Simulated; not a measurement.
# Charge state −1 of Nb_Mg in MgO (Fm-3m), part 2 of 2

How does the lattice of MgO (Fm-3m) respond to Nb_Mg at charge −1, and which states lie at the filling edge? The model is a cell of 54 host atoms with 1 Mg taken out and 1 Nb put in.

Plane-wave PAW DFT, r2SCAN; relaxation and single points of a defect supercell at fixed charge in a uniform background.

So far: The structure; Relaxation, r2SCAN.

## (3) Single point on the relaxed structure

Level of this step: plane-wave PAW DFT, r2SCAN; single point of a charged defect supercell on the structure relaxed with r2SCAN; PAW set soft_1.

The relaxed structure is kept and the sampling changed to a 2×2×2 shifted mesh. This run also reports how far each state near the gap is spread, and the spin density at the nuclei.

The sampling is now a 2×2×2 shifted mesh.

Input file qm1_M2.point/input.yaml:

```yaml
crystal:
  checkpoint: "../qm1_M2.relax.run"
  host: checkpoint
total_charge: -1
basis:
  ecutwfc: 500
  xc_grid: 2
hamiltonian:
  xc: r2scan
  pseudopotentials: { kind: paw, paw: { folder: soft_1 } }
kpoints:
  mp_grid: { grid: [2, 2, 2], shift: [0.5, 0.5, 0.5] }
magnetization:
  spin_polarized: true
  initial_magnetization: 2
  spin_locking: { lock_magnetization: hard }
scf:
  occupations: { method: fermi_dirac, width: 0.01 }
  max_iter: 80
output:
  forces: true
  eigenvalues: true
  charged_corrections:
    epsilon: 3.24
    static_epsilon: 10.37
    defect_position: [0.666667, 0.666667, 0.333333]
  eigenstates: { localisation: true }
  populations: true
  efg: {}
  band_densities: [{ bands: [v1, v1] }, { bands: [c1, c1] }]
  write_density: true
  write_potential: true
  volumetric_format: npy
  elf: true
checkpoint:
  read: "../qm1_M2.relax.run"
  write: "../qm1_M2.point.run"
  compress: false
  write_wavefunctions: false
  write_every: 100000
```

Launch:

```sh
$ dft run input.yaml --threads 4 --pin off --max-ram 15073MiB --backend cpu --events-out ev --progress --plain --runs-dir out
```

Numbers of over 12 decimals in the logs are rounded to 6 here.

The program printed:

```text
[...]
Warning: at least one further symmetry operation maps every atom of the structure, as the run holds it, onto an atom to within 2.55e-5 (fractional), and is not used: no operation is sought that the atoms, as the run holds them, miss by more than 2.00e-5, [...]
[...]
crystal.checkpoint: the structure is that of <dir>, a `relax` run, at its step 6: its result, under r2scan at a charge of -1 e; 54 atoms read, 1 with a starting moment; crystal.structure_sha256 for this input is
Nb: output.efg is read without spin–orbit coupling, which moves field gradients at and beside such atoms by some per cent and up to a factor of two; PAW files take it under magnetization.noncollinear and magnetization.spin_orbit
[...]
Crystal: 54 atoms, lattice volume = 502.776 Å³
Basis set: ecut = 500 eV, 12675 PW (Γ), exchange–correlation on 144×144×144 points (8 copies of the dense FFT grid, shifted against one another)
Bands: 273, of which v1, the nominal top of the filled ones, is band 218 counted from 1 (217 counted from 0)
Symmetry: 1 space group operations
[...]
k-points: 4 of 8 (time reversal used)
[...]
Stability of the state it starts from, as read at its close in the collinear treatment: not read, because the mixer in use, unlike msr1, does not test its closes by its own steps (another_mixer); its run was given moments
Starting moments: Σ|m| = 2 μB on 1 of 54 sites; this step starts from the density that it was given
[...]
SCF iter  12: F=-70072.827117 eV  HF=-70072.827117 eV  |F-HF|=4.11e-8  |Δ(HF+E_count)|=   4.34e-7  Δρ=2.62e-6 (↑2.49e-6 ↓2.62e-6)  dr2=7.64e-8  dr2_τ=1.61e-9  dr2_m=1.84e-9  M=2.000 μB ∫|m|=2.517 μB  ethr=2.29e-11  ⟨swp⟩=13.2  Hψ=18054  notcnv=0
SCF 1 converged in 12 iterations: F = -70072.827117 eV  dr2 = 7.64e-8
[...]
this state was not tested for a lower state beside it, because the mixer in use, unlike msr1, does not test its closes by its own steps (another_mixer; see scf.mixing.algorithm and scf.lower_state_search)
SCF converged after 12 iterations
Magnetization: 2.0000 μB (219.0000 up, 217.0000 down)
Absolute magnetization: 2.5249 μB (∫|ρ↑−ρ↓|, with the PAW one-centre terms)
[...]
Per-site moments (μB) at R_I (Å): [(-0.00115164, 0.830900), (-0.00251132, 0.862583), (-0.00179372, 0.867004), [... 51 left out ...]
Free energy (F): -70072.827117 eV
[...]
Internal energy: -70072.822265 eV  (E = F + TS)
E sigma→0 (E₀):  -70072.824691 eV
Entropy (-TS):   -0.004852 eV (-0.090 meV/atom)
Fermi energy:    14.523734 (↑ 14.030042, ↓ 14.912778) eV
[...]
--- Forces (eV/Å), atoms counted from 1 ---
  atom   1  Mg     0.00541743     0.00389746    -0.33401761
  atom   2  O     -0.01494021    -0.01570738    -0.00517325
  [... 6 atoms left out ...]
  atom   9  Mg     0.41006068    -0.41051994     0.00055177
  [... 18 atoms left out ...]
  atom  28  O      0.08408702     0.08226839    -1.25690275
  [... 3 atoms left out ...]
  atom  32  O      0.08352315    -1.25680118     0.08398660
  [... 1 atom left out ...]
  atom  34  O      1.25764125    -0.08405508    -0.08278830
  [... 9 atoms left out ...]
  atom  44  O     -1.25578289     0.08181914     0.08398766
  atom  45  Mg     0.49190957    -0.12509584     0.49245208
  atom  46  O     -0.08222507     1.25566489    -0.08281614
  atom  47  Mg     0.00031970    -0.41034665     0.41112700
  [... 2 atoms left out ...]
  atom  50  O     -0.08230641    -0.08464400     1.25747977
  atom  51  Nb     0.00017415    -0.00091319     0.00049809
  [... 3 atoms left out ...]
  max |Σ_I F_I| component: 4.29e-2 eV/Å
--- PAW observables at the nuclei: V_zz in 10²¹ V/m², potentials from the cell's mean, atoms counted from 1 ---
  [... 16 lines on atoms farther from the defect left out ...]
  atom   9  Mg V_zz =    -0.251757   η = 0.1619   by run symmetry: allowed
            electrostatic potential = -1106.022492 V   contact ρ = 7811.646996 e/Å³   contact ρ_s (e/Å³): all electrons -0.172639, valence -0.167519
  [... 36 lines on atoms farther from the defect left out ...]
  atom  28  O  V_zz =    -0.759409   η = 0.2184   by run symmetry: allowed
[...]
atom  32  O  V_zz =    -0.758358   η = 0.2206   by run symmetry: allowed
[...]
atom  34  O  V_zz =    -0.758232   η = 0.2205   by run symmetry: allowed
[...]
atom  44  O  V_zz =    -0.758764   η = 0.2197   by run symmetry: allowed
[...]
atom  45  Mg V_zz =    -0.146818   η = 0.7549   by run symmetry: allowed
[...]
atom  46  O  V_zz =    -0.758123   η = 0.2178   by run symmetry: allowed
[...]
atom  47  Mg V_zz =    -0.251158   η = 0.1595   by run symmetry: allowed
[...]
atom  50  O  V_zz =    -0.758943   η = 0.2201   by run symmetry: allowed
[...]
atom  51  Nb V_zz =    -7.838083   η = 0.0007   by run symmetry: allowed
[...]
--- Charged-cell corrections in eV (Makov–Payne, q = -1.000 e, ε = 3.240 of the electrons, 10.370 with the ions) ---
[...]
E_corr1          = +0.807157  (monopole, q²α_M/2εL)
  F Makov-Payne    = n/a  (the rows are of the electrons' constant alone; dft place-levels tells what screens the charge)
[...]
--- Band table (eV; the first three rows and the last of 8) ---
[...]
[... further k-points left out ...]
--- Löwdin populations: 54 sites ---
  site symbol       q [e]    m [muB]
     0     Mg      8.4427    -0.0058
     1      O      7.4317    -0.0042
  [... 6 atoms left out ...]
     8     Mg      8.4338    -0.0057
  [... 18 atoms left out ...]
    27      O      7.2916     0.0269
  [... 3 atoms left out ...]
    31      O      7.2916     0.0269
  [... 1 atom left out ...]
    33      O      7.2915     0.0269
  [... 9 atoms left out ...]
    43      O      7.2916     0.0269
    44     Mg      8.4326    -0.0035
    45      O      7.2915     0.0270
    46     Mg      8.4338    -0.0057
  [... 2 atoms left out ...]
    49      O      7.2916     0.0269
    50     Nb     13.0162     2.0146
  [... 3 atoms left out ...]
  spilling = 0.008660 (of n_electrons = 436.000000)
--- Band densities, each state counted as filled ---
  window                                       electrons  max residual (eV)  cut levels
  bands: [v1, v1]                    1.000000 + 1.000000             3.2e-5           1
  bands: [c1, c1]                    1.000000 + 1.000000             7.6e-5           1
```

It took 3.5 min on 4 threads of Arm Neoverse V1, shared host; peak memory 4 GiB.

Reading the cycles: dr2 is the Hartree energy of the density residual (eV), the measure of convergence; HF is the Harris–Foulkes estimate of the energy, which meets the free energy F at convergence.

Under r2SCAN at a 2×2×2 shifted mesh the largest force component on this structure is 1.26 eV/Å, so it isn't at rest in these settings.

From eigenstates.tsv, first k-point; energies on the run's zero. The participation number counts the atoms that a state is spread over, of 54; bands count from 0.

| spin | band | energy (eV) | occupation | participation | largest share on | share |
| --- | --- | --- | --- | --- | --- | --- |
| down | 212 | 7.674 | 1.00 | 27.8 | O46 | 0.06 |
| down | 213 | 7.674 | 1.00 | 27.8 | O28 | 0.06 |
| down | 214 | 8.011 | 1.00 | 24.2 | O28 | 0.07 |
| down | 215 | 8.011 | 1.00 | 24.2 | O44 | 0.07 |
| down | 216 | 14.171 | 1.00 | 53.6 | O6 | 0.02 |
| down | 217 | 14.861 | 0.99 | 3.0 | Nb51 | 0.57 |
| down | 218 | 15.502 | 0.00 | 2.9 | Nb51 | 0.57 |
| down | 219 | 15.502 | 0.00 | 2.9 | Nb51 | 0.57 |
| down | 220 | 16.116 | 0.00 | 52.6 | O8 | 0.02 |
| down | 221 | 16.759 | 0.00 | 49.0 | O6 | 0.05 |
| down | 222 | 16.860 | 0.00 | 48.7 | O20 | 0.03 |
| up | 213 | 7.645 | 1.00 | 28.8 | O28 | 0.05 |
| up | 214 | 7.990 | 1.00 | 24.9 | O28 | 0.07 |
| up | 215 | 7.990 | 1.00 | 24.9 | O44 | 0.07 |
| up | 216 | 13.264 | 1.00 | 2.4 | Nb51 | 0.64 |
| up | 217 | 13.264 | 1.00 | 2.4 | Nb51 | 0.64 |
| up | 218 | 13.861 | 1.00 | 2.5 | Nb51 | 0.62 |
| up | 219 | 14.142 | 0.00 | 53.7 | Nb51 | 0.02 |
| up | 220 | 16.065 | 0.00 | 53.1 | O6 | 0.03 |
| up | 221 | 16.675 | 0.00 | 49.7 | O6 | 0.05 |
| up | 222 | 16.822 | 0.00 | 50.4 | Nb51 | 0.03 |
| up | 223 | 16.823 | 0.00 | 50.4 | Nb51 | 0.03 |

Valence electrons by atom (Löwdin), nearest atoms first, with the excess over far atoms of the same element, which can also hold differences between inequivalent host sites (the log counts sites from 0):

| atom | distance from the centre (Å) | electrons | excess |
| --- | --- | --- | --- |
| Nb51 | 0.01 | 13.016 | - |
| O46 | 2.20 | 7.292 | -0.140 |
| O28 | 2.20 | 7.292 | -0.140 |
| O44 | 2.20 | 7.292 | -0.140 |
| O34 | 2.21 | 7.292 | -0.140 |
| O50 | 2.21 | 7.292 | -0.140 |
| O32 | 2.22 | 7.292 | -0.140 |
| Mg45 | 2.98 | 8.433 | -0.012 |

The largest moments in the atoms' spheres: Nb51 1.03, O46 0.03, O44 0.03, O28 0.03, O34 0.03, O32 0.03 μB.

Isotropic hyperfine couplings from the contact spin densities (Fermi contact term with core polarisation, no dipolar part), the largest:

| atom | isotope | distance from the centre (Å) | contact spin density (e/Å³) | A (MHz) |
| --- | --- | --- | --- | --- |
| Nb51 | 93Nb | 0.01 | -5.23 | -425.4 |
| O26 | 17O | 3.64 | -0.336 | 15.1 |
| O52 | 17O | 3.64 | -0.336 | 15.1 |
| O6 | 17O | 6.30 | -0.325 | 14.6 |
| O12 | 17O | 4.70 | -0.273 | 12.3 |
| O42 | 17O | 4.69 | -0.273 | 12.3 |
| O18 | 17O | 4.71 | -0.273 | 12.3 |
| O24 | 17O | 4.70 | -0.273 | 12.3 |
| O4 | 17O | 4.70 | -0.273 | 12.3 |
| O2 | 17O | 4.70 | -0.273 | 12.3 |

Spin density in the ac plane at fractional y = 0.667, through the centre, with atoms of Mg and Nb within 0.45 Å of it.

Ten even steps from '0' (0.00 e/Å³) to '9' (0.41 e/Å³), each cell a mean:
```
0000000000000000000000000
0000000000000000000000000
0000000000000000000000000
0000000000000000000000000
0000000000000000000000000
0000000000000000000000000
0000000000000000000000000
0000000000000000000000000
0000000000000000000000000
0000000000000000000000000
0000000000000000000000000
0000000000000121100000000
0000000000001245310000000
0000000000001479930000000
0000000000001499852100000
0000000000000278777410000
0000000000000024679931000
0000000000000001599841000
0000000000000000267531000
0000000000000000023211000
0000000000000000001100000
0000000000000000000000000
0000000000000000000000000
0000000000000000000000000
```
Columns run along a (8.9 Å), rows up along c (8.9 Å). Atoms in or near the plane, at fractional coordinates: Mg at (0.00, 0.00), Mg at (0.00, 0.33), Mg at (0.00, 0.67), Mg at (0.33, 0.00), Mg at (0.33, 0.33), Mg at (0.33, 0.67), Mg at (0.67, 0.00), Nb at (0.67, 0.33), Mg at (0.67, 0.67).

Valence density in the ac plane at fractional y = 0.667, through the centre, with atoms of Mg and Nb within 0.45 Å of it. It is the smooth field of the valence electrons, not physical close to the nuclei.

Ten steps, logarithmic in the rise over the least value, from '_' (0 e/Å³) to '@' (25 e/Å³), each cell a mean:
```
@@%%--________++%%%%==________--%%@@**..______..**
++++::__________==++--__________--++==__________..
__________________________________________________
__________________________________________________
__________________________________________________
..__________..--::____________::::____________..::
**::________==####==________..**##++..________++##
@@**..______--%%@@%%::________##@@@@++________++@@
@@##--________++%%%%==________--%%@@**..______..**
==++::__________--++::__________::++==__________..
__________________________________________________
__________________________________________________
__________________________..::::....______________
..__________..::..________..--====--..________..::
**::________--####==______::==****++==..______==##
@@##..______--%%@@%%::____..==******++--______++@@
@@%%--________++%%%%==______::++******==..____..**
==++::________..==++::______..--==++++==..______..
______________________________..::----::..________
____________________________________....__________
__________________________________________________
..__________..::..____________::::____________..::
**::________--####==________..**##++..________==##
@@##..______--%%@@%%::________##@@@@++________++@@
```
Columns run along a (8.9 Å), rows up along c (8.9 Å). Atoms in or near the plane, at fractional coordinates: Mg at (0.00, 0.00), Mg at (0.00, 0.33), Mg at (0.00, 0.67), Mg at (0.33, 0.00), Mg at (0.33, 0.33), Mg at (0.33, 0.67), Mg at (0.67, 0.00), Nb at (0.67, 0.33), Mg at (0.67, 0.67).

Electrostatic potential energy in the ac plane at fractional y = 0.667, through the centre, with atoms of Mg and Nb within 0.45 Å of it. With pseudopotentials it is smooth inside the atoms' cores, unlike the true potential.

Ten even steps from '0' (-75 eV) to '9' (12 eV), each cell a mean:
```
0169998500589996103899983
5479999864689999745899998
9889999998899999988999999
9999999999999999999999999
9999999999999999999999999
8999997779999987789999877
3799996226999973148999841
0389996101799982005999850
0169998510589996103899983
5579999865699999755899998
9899999998999999998999999
9999999999999999999999999
9999999999999988999999999
8999998789999875679999977
3799996226999863247999851
0389996101799963114899950
0169998400599985213699983
5579999864699998544699998
9899999998899999877899999
9999999999999999999999999
9999999999999999999999999
8999998779999987789999977
3799996226999973258999852
0389996101799982005999950
```
Columns run along a (8.9 Å; values clipped at the 3rd and 97th percentile), rows up along c (8.9 Å). Atoms in or near the plane, at fractional coordinates: Mg at (0.00, 0.00), Mg at (0.00, 0.33), Mg at (0.00, 0.67), Mg at (0.33, 0.00), Mg at (0.33, 0.33), Mg at (0.33, 0.67), Mg at (0.67, 0.00), Nb at (0.67, 0.33), Mg at (0.67, 0.67).

From the caveats of place-levels on the r2SCAN run of this state at a 2×2×2 shifted mesh, each cut to its opening words:

- charge −1 (2 μB): its alignment with the host at atomic sites is doubtful: the cell is too small to show whether the defect's potential has decayed: take a larger one
- charge −1 (2 μB): the host's ions (past the first shell or, of a walk that freed a part, those that it held) aren't shown at rest: they stand up to 0.020 Å off their sites, 0.48 [...]
- charge −1 (2 μB): its moments are held at its close (magnetization.spin_locking), by a field of 0.386 eV a Bohr magneton, and its energy and levels are of the state that this [...]
- charge −1 (2 μB): flagged: stability check not made

## (4) What came out

```yaml
charge: −1
total_moment: 2.00 μB, locked in the input
energy_gained_in_the_first_finished_relaxation_of_this_state_as_set_up: 1.56 eV, from the randomly displaced start
largest_displacement_from_the_ideal_sites: 0.11 Å
neighbours_of_nb51: O 2.21, O 2.21, O 2.21, O 2.21, O 2.21, O 2.21 Å
move_of_nb51_off_its_site: 0.00 Å
states_at_the_filling_edge: filled in part
```

At charge −1 the cell relaxes by 1.56 eV from its start (a figure that depends in part on that start) in its first finished relaxation; after the last one (r2SCAN) atoms stand up to 0.11 Å from the ideal sites. place-levels (r2SCAN) holds charge −1 at 4 μB (lowest), 2 μB (0.05 eV over the lowest) and 0 μB (0.64 eV over the lowest), and puts (0/−1) at 5.72 eV (with band filling) above the valence top, with a gap of 5.68 eV. The energy fell by 1.564 eV from the randomly displaced start; against the sites as typed, O46 ends farthest off, by 0.11 Å, once the mean shift is taken out. Under r2SCAN at a 2×2×2 shifted mesh, some levels at the filling edge are filled in part, under a smearing of 0.01 eV. What this leaves open: the images are only 8.9 Å apart; r2SCAN makes the gap too small and tends to spread out bound carriers; force components of up to 1.26 eV/Å remain in a run at the final settings.

[Logs are printed without paths, hosts, clocks, repeated set-up lines and the standing remarks that a program may print on its own settings, such as how far it seeks lower states.]

[Hosts, paths, dates, database ids (printed as entryN), source tags and the programs' standing remarks are cut or masked in the printed files.]

[A defect's name tells the site on which it was built; relaxed atoms can leave that site.]

[For some hosts the program warned that the k-mesh of the response run may be too coarse for force constants and the static dielectric constant; such warnings are not shown here.]
